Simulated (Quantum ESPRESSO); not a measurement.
# BaFeF4: parallel and opposed starts, part 2 of 2

Wanted: the moments of BaFeF4 and the energy of each order that was tried.

Quantum ESPRESSO 7.5; LDA; plane waves with GBRV 1.5 LDA potentials, no spin-orbit coupling.

So far, absolute magnetization (μB): step 2 (run 1, typed as ferro ++) 8.03.

### Step 3. Start 2: antiferro +−

Input file pw.in:

```
&CONTROL
  calculation = 'scf'
  prefix = 'pwscf'
  outdir = './tmp'
  pseudo_dir = './pseudo'
  disk_io = 'nowf'
/
&SYSTEM
  ibrav = 0
  celldm(1) = 8
  nat = 12
  ntyp = 4
  ecutwfc = 40
  ecutrho = 280
  nbnd = 70
  occupations = 'smearing'
  smearing = 'fd'
  degauss = 0.00367493
  nspin = 2
  starting_magnetization(1) = 0
  starting_magnetization(2) = 0.25
  starting_magnetization(3) = -0.25
  starting_magnetization(4) = 0
/
&ELECTRONS
  conv_thr = 2.4d-08
  electron_maxstep = 150
  mixing_beta = 0.3
/
ATOMIC_SPECIES
Ba    137.3270 ba_lda_v1.uspp.F.UPF
Fe1    55.8450 fe_lda_v1.5.uspp.F.UPF
Fe2    55.8450 fe_lda_v1.5.uspp.F.UPF
F      18.9984 f_lda_v1.4.uspp.F.UPF
CELL_PARAMETERS alat
   0.5007774230258   -1.7566185407224    0.0000000000000
   0.5007774230258    1.7566185407224    0.0000000000000
   0.0000000000000    0.0000000000000    1.3780827763833
ATOMIC_POSITIONS crystal
Ba      0.1507600000    0.8492400000    0.9600000000
Ba      0.8492400000    0.1507600000    0.4600000000
Fe1     0.5864700000    0.4135300000    0.5011600000
Fe2     0.4135300000    0.5864700000    0.0011600000
F       0.0799000000    0.9201000000    0.5074000000
F       0.9201000000    0.0799000000    0.0074000000
F       0.6690000000    0.3310000000    0.2236000000
F       0.3310000000    0.6690000000    0.7236000000
F       0.6989000000    0.3011000000    0.6990000000
F       0.3011000000    0.6989000000    0.1990000000
F       0.4689000000    0.5311000000    0.3355000000
F       0.5311000000    0.4689000000    0.8355000000
K_POINTS automatic
6 6 6 0 0 0
```

Command:

```
$ OMP_NUM_THREADS=1 mpirun -n 4 pw.x -nk 4 -in pw.in > pw.out
```

The log of the run:

```text
[banner, memory and clock lines left out]
Program PWSCF v.7.5 starts

     Message from routine setup:
     using ibrav=0 with symmetry is DISCOURAGED, use correct ibrav instead

     bravais-lattice index     =            0
     lattice parameter (alat)  =       8.0000  a.u.
     unit-cell volume          =    1241.3592 (a.u.)^3
     number of atoms/cell      =           12
     number of atomic types    =            4
     number of electrons       =       108.00
     number of Kohn-Sham states=           70
     kinetic-energy cutoff     =      40.0000  Ry
     charge density cutoff     =     280.0000  Ry
     scf convergence threshold =      2.4E-08
     mixing beta               =       0.3000
     number of iterations used =            8  plain     mixing
     Exchange-correlation=  SLA  PZ   NOGX NOGC
                           (   1   1   0   0   0   0   0)

     celldm(1)=   8.000000  celldm(2)=   0.000000  celldm(3)=   0.000000
     celldm(4)=   0.000000  celldm(5)=   0.000000  celldm(6)=   0.000000

     crystal axes: (cart. coord. in units of alat)
               a(1) = (   0.500777  -1.756619   0.000000 )
               a(2) = (   0.500777   1.756619   0.000000 )
               a(3) = (   0.000000   0.000000   1.378083 )

     reciprocal axes: (cart. coord. in units 2 pi/alat)
               b(1) = (  0.998448 -0.284638  0.000000 )
               b(2) = (  0.998448  0.284638 -0.000000 )
               b(3) = ( -0.000000  0.000000  0.725646 )

     PseudoPot. # 1 for Ba read from file:
     ba_lda_v1.uspp.F.UPF
     Pseudo is Ultrasoft + core correction, Zval = 10.0

     PseudoPot. # 2 for Fe read from file:
     fe_lda_v1.5.uspp.F.UPF
     Pseudo is Ultrasoft + core correction, Zval = 16.0

     PseudoPot. # 3 for Fe read from file:
     fe_lda_v1.5.uspp.F.UPF
     Pseudo is Ultrasoft + core correction, Zval = 16.0

     PseudoPot. # 4 for F  read from file:
     f_lda_v1.4.uspp.F.UPF
     Pseudo is Ultrasoft, Zval =  7.0

     atomic species   valence    mass     pseudopotential
     Ba               10.00   137.32700     Ba( 1.00)
     Fe1              16.00    55.84500     Fe( 1.00)
     Fe2              16.00    55.84500     Fe( 1.00)
     F                 7.00    18.99840     F ( 1.00)

     Starting magnetic structure
     atomic species   magnetization
     Ba              0.000
     Fe1             0.250
     Fe2            -0.250
     F               0.000

      2 Sym. Ops. (no inversion) found

   Cartesian axes

     site n.     atom                  positions (alat units)
         1        Ba     tau(   1) = (   0.5007774   1.2269629   1.3229595  )
         2        Ba     tau(   2) = (   0.5007774  -1.2269629   0.6339181  )
         3        Fe1    tau(   3) = (   0.5007774  -0.3037896   0.6906400  )
         4        Fe2    tau(   4) = (   0.5007774   0.3037896   0.0015986  )
         5        F      tau(   5) = (   0.5007774   1.4759109   0.6992392  )
         6        F      tau(   6) = (   0.5007774  -1.4759109   0.0101978  )
         7        F      tau(   7) = (   0.5007774  -0.5937371   0.3081393  )
         8        F      tau(   8) = (   0.5007774   0.5937371   0.9971807  )
         9        F      tau(   9) = (   0.5007774  -0.6987829   0.9632799  )
        10        F      tau(  10) = (   0.5007774   0.6987829   0.2742385  )
        11        F      tau(  11) = (   0.5007774   0.1092617   0.4623468  )
        12        F      tau(  12) = (   0.5007774  -0.1092617   1.1513882  )

     number of k points=    68  Fermi-Dirac smearing, width (Ry)=  0.0037
                       cart. coord. in units 2pi/alat
        k(    1) = (   0.0000000   0.0000000   0.0000000), wk =   0.0046296
        k(    2) = (   0.0000000   0.0000000   0.1209410), wk =   0.0092593
        k(    3) = (   0.0000000   0.0000000   0.2418819), wk =   0.0092593
        k(    4) = (   0.0000000   0.0000000  -0.3628229), wk =   0.0046296
        k(    5) = (   0.1664079   0.0474396   0.0000000), wk =   0.0185185
        [... 63 further k-points ...]

     Dense  grid:    98329 G-vectors     FFT dimensions: (  80,  80,  60)

     Smooth grid:    42401 G-vectors     FFT dimensions: (  60,  60,  45)

     Check: negative core charge=   -0.000017
     Generating pointlists ...
     new r_m :   0.2566 (alat units)  2.0525 (a.u.) for type    1
     new r_m :   0.1947 (alat units)  1.5574 (a.u.) for type    2
     new r_m :   0.1947 (alat units)  1.5574 (a.u.) for type    3
     new r_m :   0.1947 (alat units)  1.5574 (a.u.) for type    4

     Initial potential from superposition of free atoms

     starting charge     105.9746, renormalised to     108.0000

     negative rho (up, down):  1.007E-01 1.007E-01
     Starting wfcs are   84 randomized atomic wfcs

     Self-consistent Calculation

     iteration #  1     ecut=    40.00 Ry     beta= 0.30
     Davidson diagonalization with overlap
     ethr =  1.00E-02,  avg # of iterations =  2.0

     Threshold (ethr) on eigenvalues was too large:
     Diagonalizing with lowered threshold

     Davidson diagonalization with overlap
     ethr =  5.77E-04,  avg # of iterations =  1.3

     negative rho (up, down):  9.758E-02 9.758E-02

     total energy              =   -1030.91696561 Ry
     estimated scf accuracy    <       0.62101809 Ry

     total magnetization       =     0.00 Bohr mag/cell
     absolute magnetization    =     7.71 Bohr mag/cell

     iteration #  2     ecut=    40.00 Ry     beta= 0.30
     Davidson diagonalization with overlap
     ethr =  5.75E-04,  avg # of iterations =  2.4

     negative rho (up, down):  9.546E-02 9.546E-02

     total energy              =   -1030.98688716 Ry
     estimated scf accuracy    <       0.09565549 Ry

     total magnetization       =    -0.00 Bohr mag/cell
     absolute magnetization    =     7.78 Bohr mag/cell

     [... further iterations left out ...]

     iteration # 13     ecut=    40.00 Ry     beta= 0.30
     Davidson diagonalization with overlap
     ethr =  6.51E-10,  avg # of iterations =  1.0

     negative rho (up, down):  9.213E-02 9.213E-02

     total energy              =   -1030.99178879 Ry
     estimated scf accuracy    <       0.00000005 Ry

     total magnetization       =    -0.00 Bohr mag/cell
     absolute magnetization    =     7.83 Bohr mag/cell

     iteration # 14     ecut=    40.00 Ry     beta= 0.30
     Davidson diagonalization with overlap
     ethr =  4.71E-11,  avg # of iterations =  1.7

     negative rho (up, down):  9.213E-02 9.213E-02

     Magnetic moment per site  (integrated on atomic sphere of radius R)
     atom   1 (R=0.257)  charge=  6.2602  magn= -0.0007
     atom   2 (R=0.257)  charge=  6.2602  magn=  0.0007
     atom   3 (R=0.195)  charge= 13.2002  magn=  3.3103
     atom   4 (R=0.195)  charge= 13.2003  magn= -3.3103
     atom   5 (R=0.195)  charge=  6.4501  magn=  0.0895
     atom   6 (R=0.195)  charge=  6.4501  magn= -0.0895
     atom   7 (R=0.195)  charge=  6.4740  magn=  0.0531
     atom   8 (R=0.195)  charge=  6.4740  magn= -0.0531
     atom   9 (R=0.195)  charge=  6.4826  magn=  0.0475
     atom  10 (R=0.195)  charge=  6.4826  magn= -0.0475
     atom  11 (R=0.195)  charge=  6.4776  magn=  0.0137
     atom  12 (R=0.195)  charge=  6.4776  magn= -0.0137

     End of self-consistent calculation

     Number of k-points >= 100: set verbosity='high' to print the bands.

     the Fermi energy is     8.4745 ev

!    total energy              =   -1030.99178880 Ry
     estimated scf accuracy    <          9.9E-10 Ry
     smearing contrib. (-TS)   =      -0.00843032 Ry
     internal energy E=F+TS    =   -1030.98335848 Ry

     The total energy is F=E-TS. E is the sum of the following terms:
     one-electron contribution =    -649.82187458 Ry
     hartree contribution      =     379.55367771 Ry
     xc contribution           =    -186.64297829 Ry
     ewald contribution        =    -574.07218331 Ry

     total magnetization       =     0.00 Bohr mag/cell
     absolute magnetization    =     7.83 Bohr mag/cell

     convergence has been achieved in  14 iterations
```

Wall time 6.1 min (4 MPI ranks of Arm Neoverse V2, shared host); peak memory 1.9 GiB; 24 min of CPU time.

Spin moment in the atom's sphere by atom:

```
atom  spin moment in the atom's sphere (μB)
 Ba1                                   0.00
 Ba2                                   0.00
 Fe3                                   3.31
 Fe4                                  -3.31
  F5                                   0.09
  F6                                  -0.09
  F7                                   0.05
  F8                                  -0.05
  F9                                   0.05
 F10                                  -0.05
 F11                                   0.01
 F12                                  -0.01
```

This step gave:

* smearing term TS: 0.1147 eV
* magnetization: 0 μB
* absolute magnetization: 7.829 μB
* final state: antiferromagnetic

Spin density in the bc plane of the conventional cell at fractional x = 0.000, with atoms of Ba and Fe and F within 0.2 Å of it.

Values in e/Å³, 9 rows by 16 columns, each cell a mean:
```
 0.0  0.0  0.0  0.0  0.0  0.0  0.0  0.0 -0.3 -2.8 -0.2  0.0  0.0  0.0  0.0  0.0
 0.0  0.0  0.0  0.0  0.0  0.0  0.0  0.0  0.0 -0.1  0.0  0.0  0.0  0.0  0.0  0.0
 0.0  0.0  0.0  0.0  0.1  0.0  0.0  0.0  0.0  0.0 -0.1  0.0  0.0  0.0  0.0  0.0
 0.0  0.0  0.0  0.0  0.0  0.0  1.4  0.4  0.0  0.0  0.0  0.0  0.0  0.0  0.0  0.0
 0.0  0.0  0.0  0.0  0.0  0.1  4.8  1.1  0.0  0.0  0.0  0.0  0.0  0.0  0.1  0.0
 0.0  0.0  0.0  0.0  0.0  0.0  0.6  0.2  0.0  0.0  0.0  0.0  0.0  0.0  0.0  0.0
 0.0  0.0  0.0  0.0  0.0  0.1  0.0  0.0  0.0  0.0  0.0  0.0  0.0  0.0  0.0  0.0
 0.0  0.0  0.0  0.0  0.0  0.0  0.0  0.0  0.0 -0.3  0.0 -0.1  0.0  0.0  0.0  0.0
 0.0 -0.1  0.0  0.0  0.0  0.0  0.0  0.0 -0.4 -4.4 -0.3  0.0  0.0  0.0  0.0  0.0
```
Columns run along b (14.9 Å), rows up along c (5.8 Å), edges of the conventional cell, whose origin can differ from the input's. Atoms in or near the plane, at fractional coordinates: Ba at (0.85, 0.96), Ba at (0.15, 0.46), Fe at (0.41, 0.50), Fe at (0.59, 0.00), F at (0.92, 0.51), F at (0.08, 0.01), F at (0.33, 0.22), F at (0.67, 0.72), F at (0.30, 0.70), F at (0.70, 0.20), F at (0.53, 0.34), F at (0.47, 0.84).

Valence density in the bc plane of the conventional cell at fractional x = 0.000, with atoms of Ba and Fe and F within 0.2 Å of it. It is the smooth field of the valence electrons, not physical close to the nuclei.

Values in e/Å³, 9 rows by 16 columns, each cell a mean:
```
 1  4  0  0  0  0  0  3  1 10  1  0  1  0  1  0
 0  0  0  0  1  1  1  8  1  0  2  1  0  1  1  0
 0  0  0  0  6  4  0  1  0  0  7  3  0  0  0  0
 0  0  1  0  2  1  5  1  0  0  1  0  0  0  3  1
 0  1  0  1  0  0 17  4  1  0  0  0  0  0  7  3
 0  1  1  1  0  1  2  1  7  1  0  0  0  0  1  0
 0  0  0  0  1  7  0  0  4  1  1  5  0  0  0  0
 0  1  0  0  1  4  0  0  0  1  2  6  0  0  0  0
 1  7  0  0  0  0  0  0  1 15  1  0  1  1  1  0
```
Columns run along b (14.9 Å), rows up along c (5.8 Å), edges of the conventional cell, whose origin can differ from the input's. Atoms in or near the plane, at fractional coordinates: Ba at (0.85, 0.96), Ba at (0.15, 0.46), Fe at (0.41, 0.50), Fe at (0.59, 0.00), F at (0.92, 0.51), F at (0.08, 0.01), F at (0.33, 0.22), F at (0.67, 0.72), F at (0.30, 0.70), F at (0.70, 0.20), F at (0.53, 0.34), F at (0.47, 0.84).

### Step 4. Energies of the orders

An order is kept where moments of 0.15 μB or more survive with the typed signs; meshes match where a doubled cell samples the same k points as the first cell.

Orders:

```
       start        final state  typed order kept  energy over the lowest (meV a seeded atom)  largest site moment (μB)  net moment (μB a cell of the first run)  mesh matched  CPU time (s)
    ferro ++      ferromagnetic               yes                                       8.051                     3.338                                        8           yes          1106
antiferro +-  antiferromagnetic               yes                                           0                      3.31                                        0           yes          1452
```

### Step 5. Results

| Property | Result |
| --- | --- |
| lowest state found | antiferromagnetic (from antiferro +-) |
| largest site moment | 3.31 μB |
| next state with moments | ferromagnetic, 8.05 meV a seeded atom higher |

In words: This is the lowest of 2 collinear or spinless starts, no proof of the ground state. No Hubbard term acts here. In such compounds local and semilocal functionals without one often delocalise the d electrons, and can shrink or lose moments and miss the size, sign and order of the couplings. The smearing term is large for its width, so states at the Fermi level are partly filled: at this level the cell is a metal or has a gap of a few widths at most.

[Logs and program files are shortened in this print: banners, set-up blocks, solver, clock and traceback lines can be left out without a mark of their own.]

[Logs are printed without paths, hosts, clocks, repeated set-up lines and the standing remarks that a program may print on its own settings, such as how far it seeks lower states.]

[Hosts, paths, dates, database ids (printed as entryN), source tags and the programs' standing remarks are cut or masked in the printed files.]

[Where a cell is said to come from a database of computed structures, the database is the Materials Project.]
